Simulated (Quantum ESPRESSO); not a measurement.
# Angle-resolved view of monolayer MgCl2, part 4 of 5

How far below the vacuum do the levels of monolayer MgCl2 lie, and where along the normal do they sit?

Quantum ESPRESSO 7.5; DFT, PBEsol, plane waves, ultrasoft GBRV pseudopotentials, scalar-relativistic.

So far: The structure; Relaxing the atoms; Self-consistent run; Planar potential and vacuum level; Projected DOS and spectra.

## Step 5: Projected DOS and spectra (continued)

The intensity has structure finer than the step of the table below, so its rows give means over 1 eV, whole bins alone (the curve runs from -14.8 to 1.42 eV). Peaks (eV: height): Cl K-beta -0.7: 99.9; Cl K-beta, E along x -1.4: 90.5; Cl K-beta, E along y -1.4: 90.5; Cl K-beta, E along z -0.8: 137; Cl L2,3 -12.7: 99.6.

Shapes are the site's partial DOS without matrix elements, which overweights lines from ligand s bands. Table of intensity by emission energy less the core level's binding energy, zero at the valence-band maximum; means over each step; values in % of the unpolarised maximum:

```
emission energy less the core level's binding energy (eV)  Cl K-beta  Cl K-beta, E along x  Cl K-beta, E along y  Cl K-beta, E along z  Cl L2,3  Mg L2,3
                                                      -14      0.211                 0.193                 0.193                 0.248     6.55     3.60
                                                      -13      0.322                 0.245                 0.245                 0.477     62.4     35.6
                                                      -12      0.329                 0.280                 0.280                 0.427     35.1     11.0
                                                      -11      0.332                 0.326                 0.326                 0.346     3.70     1.20
                                                      -10      0.400                 0.403                 0.403                 0.395     1.30    0.471
                                                       -9      0.508                 0.516                 0.516                 0.491    0.666    0.267
                                                       -8      0.672                 0.688                 0.688                 0.641    0.407    0.187
                                                       -7      0.937                 0.966                 0.966                 0.879    0.275    0.160
                                                       -6       1.41                  1.47                  1.47                  1.29    0.200    0.174
                                                       -5       2.39                  2.54                  2.54                  2.10    0.154    0.265
                                                       -4       5.44                  6.07                  6.07                  4.17    0.134    0.867
                                                       -3       22.3                  26.7                  26.7                  13.5    0.517     48.6
                                                       -2       59.6                  62.5                  62.5                  53.9     1.01     43.4
                                                       -1       96.7                  85.3                  85.3                   120    0.427     4.57
                                                        0       64.6                  66.9                  66.9                  59.8    0.108    0.535
```

Sums over each group's atoms; left-over states aren't shared out by site. Site centres, by row:

```
  group  element  shell  occupied states  centre of occupied part (eV)  centre up to the window's top (eV)
layer 1       Cl     3s            1.928                         -12.5                              -11.87
layer 1       Cl     3p            5.736                        -1.099                             -0.8133
layer 2       Mg     3s           0.5162                        -6.133                               3.451
layer 3       Cl     3s            1.928                         -12.5                              -11.87
layer 3       Cl     3p            5.736                        -1.099                             -0.8133
```

Window up to 9.8 eV. Shell moments, by row:

```
element  shell  occupied states an atom  centre of occupied part (eV)  rms width of occupied part (eV)  centre up to the window's top (eV)  rms width up to the window's top (eV)
     Cl     3s                    1.928                         -12.5                            1.326                              -11.87                                  3.674
     Cl     3p                    5.736                        -1.099                           0.8362                             -0.8133                                  1.762
     Mg     3s                   0.5162                        -6.133                            4.982                               3.451                                  6.579
     Mg    3p*                   0.1483                        -1.456                            1.287                               8.493                                  1.536
```

Recipe: projected DOS times atomic cross section and asymmetry factor (unpolarised light, 54.7° from the beam), occupied states only, a Lorentzian width of 0.2 eV growing by 0.03 eV per eV of binding energy, and a resolution of 0.45 eV. Each atom is damped by exp[−depth/(λ cos θ)], θ = 0° from the normal, λ from the universal curve. Curves are cut 10 eV under the photon energy, above any shell that the free atom's threshold puts out of reach, or at the lower edge of the window: 11.2 eV at 21.2 eV, 14.8 eV at 100 eV, 14.8 eV at 1486.7 eV, 14.8 eV at 5950 eV and 14.8 eV at 9251.7 eV. A star in tables and legends marks shells that hold the states left over by the projection (0.9 % of the filled ones), a stand-in for orbitals that the files don't project on. Matrix elements of the solid and inelastic losses aren't modelled, nor non-dipole terms, which matter above 3 keV.

How the area divides among the shells (%):

```
shell  21.2 eV  100 eV  1486.7 eV  5950 eV  9251.7 eV
Cl 3s      0.0    22.8       51.8     78.1       84.0
Cl 3p     99.9    76.4       47.2     20.8       14.9
```

## Step 6: Bands by layer

The bands are solved at chosen points on the fixed potential, and their plane-wave coefficients give each state's share by layer.

Input file bands.in:

```
&control
  calculation = 'bands'
  prefix = 'pes'
  outdir = './tmp'
  pseudo_dir = './pp'
  verbosity = 'high'
/
&system
  ibrav = 0
  nat = 3
  ntyp = 2
  ecutwfc = 40.0
  ecutrho = 200.0
  occupations = 'smearing'
  nbnd = 20
  smearing = 'fd'
  degauss = 0.00147
/
&electrons
  conv_thr = 1.8e-08
  mixing_beta = 0.3
  electron_maxstep = 120
  mixing_mode = 'local-TF'
  diago_full_acc = .true.
/
ATOMIC_SPECIES
Cl 35.4500 cl_pbesol_v1.4.uspp.F.UPF
Mg 24.3050 mg_pbesol_v1.4.uspp.F.UPF
CELL_PARAMETERS angstrom
 3.933483200 0.000000000 0.000000000
 0.000000000 3.933483200 0.000000000
 0.000000000 0.000000000 17.661945330
ATOMIC_POSITIONS crystal
Cl 0.000000000 0.500000000 0.573817390
Mg 0.500000000 0.500000000 0.500000000
Cl 0.500000000 0.000000000 0.426182610
K_POINTS crystal
48
 0.50000000 0.50000000 0.00000000 1
 0.47500000 0.47500000 0.00000000 1
 0.45000000 0.45000000 0.00000000 1
 0.42500000 0.42500000 0.00000000 1
 0.40000000 0.40000000 0.00000000 1
 0.37500000 0.37500000 0.00000000 1
 ! [... 40 more points ...]
 0.50000000 0.42857143 0.00000000 1
 0.50000000 0.46428571 0.00000000 1
```

The run is started by

```
> OMP_NUM_THREADS=1 mpirun -n 4 pw.x -nk 4 -in bands.in > bands.out
```

The program printed:

```text
[banner, memory and clock lines left out]
Program PWSCF v.7.5 starts

          URL

     Atomic positions and unit cell read from directory:
     ./tmp/pes.save/

     Message from routine setup:
     using ibrav=0 with symmetry is DISCOURAGED, use correct ibrav instead

     G-vector sticks info

     bravais-lattice index     =            0
     lattice parameter (alat)  =       7.4332  a.u.
     unit-cell volume          =    1844.1224 (a.u.)^3
     number of atoms/cell      =            3
     number of atomic types    =            2
     number of electrons       =        24.00
     number of Kohn-Sham states=           20
     kinetic-energy cutoff     =      40.0000  Ry
     charge density cutoff     =     200.0000  Ry
     Exchange-correlation= SLA  PW   PSX  PSC
                           (   1   4  10   8   0   0   0)

     celldm(1)=   7.433206  celldm(2)=   0.000000  celldm(3)=   0.000000
     celldm(4)=   0.000000  celldm(5)=   0.000000  celldm(6)=   0.000000

     crystal axes: (cart. coord. in units of alat)
               a(1) = (   1.000000   0.000000   0.000000 )
               a(2) = (   0.000000   1.000000   0.000000 )
               a(3) = (   0.000000   0.000000   4.490154 )

     reciprocal axes: (cart. coord. in units 2 pi/alat)
               b(1) = (  1.000000  0.000000  0.000000 )
               b(2) = (  0.000000  1.000000  0.000000 )
               b(3) = (  0.000000  0.000000  0.222710 )

     PseudoPot. # 1 for Cl read from file:
     ./pp/cl_pbesol_v1.4.uspp.F.UPF
     Pseudo is Ultrasoft + core correction, Zval =  7.0
     Generated by new atomic code, or converted to UPF format
     Using radial grid of  909 points,  6 beta functions with:
                l(1) =   0
                l(2) =   0
                l(3) =   1
                l(4) =   1
                l(5) =   2
                l(6) =   2
     Q(r) pseudized with  8 coefficients,  rinner =    1.300   1.300   1.300
                                                       1.300   1.300

     PseudoPot. # 2 for Mg read from file:
     ./pp/mg_pbesol_v1.4.uspp.F.UPF
     Pseudo is Ultrasoft, Zval = 10.0
     Generated by new atomic code, or converted to UPF format
     Using radial grid of  821 points,  7 beta functions with:
[...]
l(5) =   1
                l(6) =   2
                l(7) =   2
     Q(r) pseudized with  8 coefficients,  rinner =    1.200   1.200   1.200
                                                       1.200   1.200

     atomic species   valence    mass     pseudopotential
     Cl                7.00    35.45000     Cl( 1.00)
     Mg               10.00    24.30500     Mg( 1.00)

      8 Sym. Ops. (no inversion) found

                                    s                        frac. trans.

      isym =  1     identity

 cryst.   s( 1) = (     1          0          0      )
                  (     0          1          0      )
                  (     0          0          1      )

 cart.    s( 1) = (  1.0000000  0.0000000  0.0000000 )
                  (  0.0000000  1.0000000  0.0000000 )
                  (  0.0000000  0.0000000  1.0000000 )

      isym =  2     180 deg rotation - cart. axis [0,0,1]

 cryst.   s( 2) = (    -1          0          0      )
                  (     0         -1          0      )
                  (     0          0          1      )

 cart.    s( 2) = ( -1.0000000  0.0000000  0.0000000 )
[...]
isym =  3     180 deg rotation - cart. axis [1,1,0]

 cryst.   s( 3) = (     0          1          0      )
[...]
cart.    s( 3) = (  0.0000000  1.0000000  0.0000000 )
[...]
isym =  4     180 deg rotation - cart. axis [1,-1,0]

 cryst.   s( 4) = (     0         -1          0      )
[...]
cart.    s( 4) = (  0.0000000 -1.0000000  0.0000000 )
[...]
isym =  5     inv. 180 deg rotation - cart. axis [0,1,0]

 cryst.   s( 5) = (     1          0          0      )
[...]
1        Cl     tau(   1) = (  0.0000000  0.5000000  0.5738174  )
         2        Mg     tau(   2) = (  0.5000000  0.5000000  0.5000000  )
         3        Cl     tau(   3) = (  0.5000000  0.0000000  0.4261826  )

     number of k points=    48  Fermi-Dirac smearing, width (Ry)=  0.0015
                       cart. coord. in units 2pi/alat
        k(    1) = (   0.5000000   0.5000000   0.0000000), wk =   0.0416667
        k(    2) = (   0.4750000   0.4750000   0.0000000), wk =   0.0416667
        k(    3) = (   0.4500000   0.4500000   0.0000000), wk =   0.0416667
        k(    4) = (   0.4250000   0.4250000   0.0000000), wk =   0.0416667
        k(    5) = (   0.4000000   0.4000000   0.0000000), wk =   0.0416667
        k(    6) = (   0.3750000   0.3750000   0.0000000), wk =   0.0416667
[...]
cryst. coord.
[...]
k(   46) = (   0.5000000   0.3928571   0.0000000), wk =   0.0416667
        k(   47) = (   0.5000000   0.4285714   0.0000000), wk =   0.0416667
        k(   48) = (   0.5000000   0.4642857   0.0000000), wk =   0.0416667

     Dense  grid:    88115 G-vectors     FFT dimensions: (  36,  36, 160)

     Smooth grid:    62831 G-vectors     FFT dimensions: (  30,  30, 135)

     Dynamical RAM for                 wfc:       2.40 MB

     Dynamical RAM for     wfc (w. buffer):       2.40 MB

     Dynamical RAM for           str. fact:       2.69 MB

     Dynamical RAM for           local pot:       0.00 MB

     Dynamical RAM for          nlocal pot:       6.61 MB

     Dynamical RAM for                qrad:       3.03 MB

     Dynamical RAM for          rho,v,vnew:       8.78 MB

     Dynamical RAM for           G-vectors:       5.52 MB

     Dynamical RAM for          h,s,v(r/c):       0.07 MB

     Dynamical RAM for          <psi|beta>:       0.02 MB

     Dynamical RAM for                 psi:       4.81 MB

     Dynamical RAM for                hpsi:       4.81 MB

     Dynamical RAM for                spsi:       4.81 MB

     Dynamical RAM for      wfcinit/wfcrot:       4.82 MB

     Dynamical RAM for           addusdens:      70.59 MB

     The potential is recalculated from file :
     ./tmp/pes.save/charge-density

     negative rho (up, down):  3.043E-02 0.000E+00
     Starting wfcs are   13 randomized atomic wfcs +    7 random wfcs

     Band Structure Calculation
     Davidson diagonalization with overlap

     Computing kpt #:     1  of    12 on this pool

     Computing kpt #:     2  of    12 on this pool

     Computing kpt #:     3  of    12 on this pool

     Computing kpt #:     4  of    12 on this pool

     Computing kpt #:     5  of    12 on this pool

     Computing kpt #:     6  of    12 on this pool

[...]
Computing kpt #:    10  of    12 on this pool

     Computing kpt #:    11  of    12 on this pool

     Computing kpt #:    12  of    12 on this pool

     ethr =  7.50E-11,  avg # of iterations = 66.5

     End of band structure calculation

          k = 0.5000 0.5000 0.0000 (  7804 PWs)   bands (ev):

   -78.6062 -45.5867 -45.5625 -45.5625 -18.1328 -18.1328  -8.4394  -7.3466
    -6.8794  -6.4862  -6.4862  -6.0010   1.4690   1.4690   2.8763   4.0604
     5.4195   6.0597   6.1625   6.3914

          k = 0.4750 0.4750 0.0000 (  7816 PWs)   bands (ev):

   -78.6062 -45.5867 -45.5625 -45.5625 -18.1356 -18.1330  -8.4333  -7.3472
    -6.8801  -6.4863  -6.4829  -5.9949   1.4811   1.4875   2.8796   4.0624
     5.3471   5.9889   6.0042   6.3976

          k = 0.4500 0.4500 0.0000 (  7828 PWs)   bands (ev):

   -78.6062 -45.5867 -45.5624 -45.5624 -18.1438 -18.1335  -8.4151  -7.3487
    -6.8823  -6.4862  -6.4733  -5.9777   1.5167   1.5425   2.8886   4.0687
     5.1361   5.7743   5.8555   6.2774

          k = 0.4250 0.4250 0.0000 (  7844 PWs)   bands (ev):

[...]
4.8431   5.4677   5.7454   6.0445

          k = 0.4000 0.4000 0.0000 (  7860 PWs)   bands (ev):

[...]
4.5244   5.1386   5.6048   5.7749

          k = 0.3750 0.3750 0.0000 (  7860 PWs)   bands (ev):

[...]
4.2047   4.8240   5.3948   5.4915

[...]
k = 0.5000 0.3929 0.0000 (  7850 PWs)   bands (ev):

[...]
4.9866   5.5221   5.5972   6.0215

          k = 0.5000 0.4286 0.0000 (  7838 PWs)   bands (ev):

[...]
-6.8849  -6.4817  -6.4748  -5.9778   1.5267   1.5359   2.8868   4.0657
     5.1884   5.7403   5.8240   6.2749

          k = 0.5000 0.4643 0.0000 (  7810 PWs)   bands (ev):

   -78.6062 -45.5867 -45.5625 -45.5625 -18.1347 -18.1339  -8.4333  -7.3471
    -6.8803  -6.4858  -6.4832  -5.9949   1.4835   1.4858   2.8795   4.0623
     5.3518   5.9814   5.9933   6.4262

     XML data file, pseudopotentials, collected wavefunctions

                                        0.00s GPU  (     751 calls)
```

It took 33 s on 4 MPI ranks of Intel Xeon Platinum 8259CL at 2.50GHz (Skylake/Cascade Lake), shared host; 2.2 min of CPU time.

A(k,E), total over k along the path and E. Zero: valence-band maximum.

Ten even steps from '0' (0.00 eV⁻¹) to '9' (3.97 eV⁻¹), each cell a mean:
```
664101312310001320133331000466
000000013113332023200000000000
000000000231013310000000000000
000000000002320000000000000000
000000000000000000000000000000
000000000000000000000000000000
000000000000000000000000000000
000000000000000000000000000000
000000000000000000000000000000
000000000000000000000000000000
000000000000000000000000000000
000001122334554333333332100000
444456778775556765555556765444
999876432235654456676665457899
445555567876567644444445666554
000123332100000233210000000000
333320000000000000133333333333
000000000000000000000000000000
000000000000000000000000000000
000000000000000000000000000000
000000000000000000000000000000
000000000000000000000000000000
```
Columns: k along the path (Å⁻¹) from 0 to 2.73; rows upwards: E (eV) from -6.20 to 7.20.

A(k,E), top over k along the path and E. Zero: valence-band maximum.

Ten even steps from '0' (0.00 eV⁻¹) to '9' (1.33 eV⁻¹), each cell a mean:
```
653101212320002430001110000356
000000013123332011000000000000
000000000231012200000000000000
000000000002220000000000000000
000000000000000000000000000000
000000000000000000000000000000
000000000000000000000000000000
000000000000000000000000000000
000000000000000000000000000000
000000000000000000000000000000
000000000000000000000000000000
000001123345666677777764210000
554557788875555554455557996555
988876432235652111111111236889
555555567875568754322222334455
000123332100000255411001110000
333320000000000000155655544433
000000000000000000000000000000
000000000000000000000000000000
000000000000000000000000000000
000000000000000000000000000000
000000000000000000000000000000
```
Columns: k along the path (Å⁻¹) from 0 to 2.73; rows upwards: E (eV) from -6.20 to 7.20.

(Continued in part 5 of 5.)

[Logs are printed without paths, hosts, clocks, repeated set-up lines and the standing remarks that a program may print on its own settings, such as how far it seeks lower states.]

[Hosts, paths, dates, database ids (printed as entryN), source tags and the programs' standing remarks are cut or masked in the printed files.]

[Maps of the electrostatic potential energy from the unnamed code leave out the sawtooth potential of an applied field or a dipole correction, so their vacuum need not be flat; work functions include it.]
